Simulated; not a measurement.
## VS2: the spin model worked by hand

Given the computed couplings of VS2, work out by hand what they imply, and check the program's own numbers.

Calculated with an electronic-structure code; PBEsol with U = 3.2 eV on V d; plane-wave spin-polarised DFT, collinear, PAW, exchange couplings from one run's states; PAW set soft_1.

In doubt: couplings from runs with rigid moments are approximate, which bears on exchange couplings and what follows from them.

**1. Starting point**

Symmetry: P-1, No. 2, triclinic system. Conventional cell: a = 3.265 Å, b = 3.265 Å, c = 11.259 Å, α = 83.40°, β = 88.10°, γ = 60.00°. V has 6 S at 2.36 Å nearest. Nearest to S lie 3 V at 2.36 Å. Farther neighbours and most contacts between anions are not listed.

Coordinates:

```cif
data_structure
_symmetry_space_group_name_H-M 'P 1'
_symmetry_Int_Tables_number 1
_cell_length_a 3.2645
_cell_length_b 3.2645
_cell_length_c 11.2592
_cell_angle_alpha 83.402
_cell_angle_beta 88.102
_cell_angle_gamma 60.000
_cell_volume 103.19
loop_
_atom_site_label
_atom_site_type_symbol
_atom_site_fract_x
_atom_site_fract_y
_atom_site_fract_z
_atom_site_occupancy
V1 V 0.50000 0.00000 0.50000 1
S2 S 0.84760 0.27565 0.62743 1
S3 S 0.15240 0.72435 0.37257 1
```

**2. Given**

The input, input.yaml:

```yaml
crystal:
  lattice:
    - [3.2645132234, 0.0, 0.0]
    - [1.6322541864, 2.8271746159, 0.0]
    - [0.3728303126, 1.2786148785, 11.1801483656]
  atoms:
    - { symbol: V, position: [0.5, 0.0, 0.5], spin: 1.2 }
    - { symbol: S, position: [0.84759941, 0.2756532, 0.62743471] }
    - { symbol: S, position: [0.15240059, 0.7243468, 0.37256529] }
magnetization:
  spin_polarized: true
kpoints:
  mp_grid: { grid: [10, 10, 4] }
  band_path:
    path:
      - [0.0, 0.0, 0.0]
      - [0.0, 0.0, -0.5]
      - [0.5, 0.0, 0.0]
      - [0.0, 0.0, 0.0]
      - [-0.5, -0.5, 0.0]
      - [0.0, -0.5, -0.5]
      - [0.0, 0.0, 0.0]
    npoints: 11
hamiltonian:
  xc: pbesol
  hubbard:
    sites: [{ species: V, l: d, u_eff: 3.2, starting_ns: occupation_matrices }]
    projectors: ortho-atomic
  pseudopotentials: { kind: paw, paw: { folder: soft_1 }, xc_functional: pbe }
scf:
  occupations: { method: fermi_dirac, width: 0.05 }
  lower_state_search: "off"
output:
  write_bands: true
  eigenstates:
    nscf_kmesh: { grid: [10, 10, 4] }
    top_band: c26
    exchange_couplings: { magnetic: [{ species: V }] }
checkpoint:
  read: ground.run
```

Command:

```sh
$ dft run input.yaml --threads 4 --pin off --max-ram 8192MiB --backend cpu --events-out ev --progress --plain --runs-dir out
```

Numbers of over 12 decimals in the logs are rounded to 6 here.

The log of the run:

```text
[...]
k-point 0 ↑: bands = [... 9 lower, -0.0125, 0.5432, 1.0931, 1.0934, 2.0689, 2.0691, 4.8755, 4.8761, ... 1 higher]
  k-point 1 ↑: bands = [... 9 lower, -0.0142, 0.5442, 1.0932, 1.0934, 2.0689, 2.0691, 4.8756, 4.8761, ... 1 higher]
  k-point 2 ↑: bands = [... 9 lower, -0.0159, 0.5452, 1.0932, 1.0934, 2.0689, 2.0691, 4.8756, 4.8761, ... 1 higher]
  k-point 203 ↓: bands = [... 9 lower, -1.0249, -0.5551, 0.2076, 2.4143, 3.6153, 4.7365, 5.4458, 5.7882, ... 1 higher]
Occupation matrices written to <dir>
[key lines of the parts left out:]
SCF converged after 15 iterations
Magnetization: 1.0239 μB (13.0119 up, 11.9881 down)
Free energy (F): -4654.464896 eV
Fermi energy:    1.824351 eV
```

Run time: 5.6 min. Hardware: 4 threads of Arm Neoverse V1, shared host; peak memory 1.7 GiB; 22 min of CPU time.

This run about the ferromagnetic state, at constrained moments, gave the couplings below. The convention is E = −Σ J_ij e_i·e_j over ordered pairs of unit vectors, so every pair counts twice and J > 0 favours parallel moments. The V atoms that carry the moments see the same couplings, so one of them stands for all; s is +1 for neighbours whose moment is parallel in this state and −1 for opposed ones.

| distance (Å) | neighbours z | s | J (meV) |
| --- | --- | --- | --- |
| 3.26 | 6 | +1 | 5.96 |
| 5.65 | 6 | +1 | 0.842 |
| 6.53 | 6 | +1 | 0.784 |

Shells beyond 6.53 Å are left out: from this cut on the running sum stays, over the next shells, within 2.5 % of the sum out to 11.8 Å, so closeness to the program's value is partly built in; the exercise shows the formula.

**3. The molecular field**

In mean field each spin sees h = 2 J₀ m along its own direction, with J₀ = Σ z s J (the 2 comes from counting each pair twice). For classical unit spins m = coth x − 1/x with x = h/k_BT, which is x/3 for small x, so order sets in at k_BT = 2 J₀/3.

| distance (Å) | z × s × J | term (meV) | running J₀ (meV) | 2 J₀/3k_B (K) |
| --- | --- | --- | --- | --- |
| 3.26 | 6 × (+1) × (5.96) | 35.8 | 35.8 | 277 |
| 5.65 | 6 × (+1) × (0.842) | 5.05 | 40.8 | 316 |
| 6.53 | 6 × (+1) × (0.784) | 4.70 | 45.5 | 352 |

With k_B = 0.08617 meV/K: T = 2 × 45.52 / (3 × 0.08617) = 352 K. The program, summing all shells, gives 357 K.

**4. A magnon energy**

A small precession e_i ∝ exp(iq·R_i) about the ferromagnet obeys ħω(q) = (2g/μ)[J(0) − J(q)], without damping, with g = 2, μ = 1.026 the moment in Bohr magnetons that a rotation carries, and J(q) = Σ J cos(q·R). At the point Z, q = (-0.500, -0.500, 0.000) in fractions of the reciprocal vectors:

| distance (Å) | z | Σ cos(q·R) | (z − Σ cos) × J (meV) |
| --- | --- | --- | --- |
| 3.26 | 6 | -2.00 | 47.7 |
| 5.65 | 6 | -2.00 | 6.74 |
| 6.53 | 6 | 6.00 | 0 |

The sum is 54.4 meV, so ħω = 4 × 54.42 / 1.026 = 212 meV. The program's branch has 214 meV there.

**5. Energies of other orders**

The energy of a collinear order is −Σ z s J a spin, with the signs s of that order. Summed by program over every pair out to 11.8 Å, against the free energies of self-consistent runs at a smearing of 0.05 eV (meV a magnetic atom, above «ferro +»; q in fractions of the reciprocal vectors of the smallest cell):

| typed order | from the couplings | self-consistent | largest moment (μB) |
| --- | --- | --- | --- |
| antiferro q=(0,1/2,0) +− | 55.1 | 41.0 | 1.08 |

**6. What came out**

```yaml
j0_from_the_table: 45.5 meV
mean_field_temperature_by_hand: 352 K
mean_field_temperature_of_the_program: 357 K
magnon_at_z_by_hand_and_by_the_program: 212 and 214 meV
```

**Reading.** The table gives J₀ = 45.5 meV and a mean-field temperature of 352 K, 1.4 % from the program's value. Summed by distance, the neighbours at 3.26 Å support the order most, with 35.8 meV. The couplings miss the energies of the other orders by up to 35 %; leaving out the last 1 Å of pairs moves the sums by up to 0.179 meV. Mean field leaves out fluctuations and overshoots; the program gave no Tyablikov temperature for this state.

Caveats: Isotropic couplings in fewer than three dimensions give no order above 0 K, so the mean-field number is a scale of the couplings and no transition. In sibling runs with other settings (the kind of rotation, the Hubbard U and strain; 1 of 11 at rigid moments) the mean-field temperature, where this order stays the lowest by its couplings, runs from 242 to 565 K; it is not, or not firmly, in 1 (U = 0). This exercise is set only for crystals whose listed pairs give the program's mean-field value within 4 %, so that agreement is no test of the method. Temperatures are for classical spins of fixed length. The cell is a computed entry of a database, at its computed volume; whether it is the phase that this substance takes at low temperature was not checked, so the results belong to this structure alone. Left out of this account: 1 Monte Carlo run that failed a check (kept pairs that miss the full mean field or do not join the spins in all directions, a cold end out of equilibrium, or a doubtful anisotropy). The program's own search for lower states was off in the run that this rests on.

[Logs and program files are shortened in this print: banners, set-up blocks, solver, clock and traceback lines can be left out without a mark of their own.]

[Logs are printed without paths, hosts, clocks, repeated set-up lines and the standing remarks that a program may print on its own settings, such as how far it seeks lower states.]

[Hosts, paths, dates, database ids (printed as entryN), source tags and the programs' standing remarks are cut or masked in the printed files.]

[Where a cell is said to come from a database of computed structures, the database is the Materials Project.]
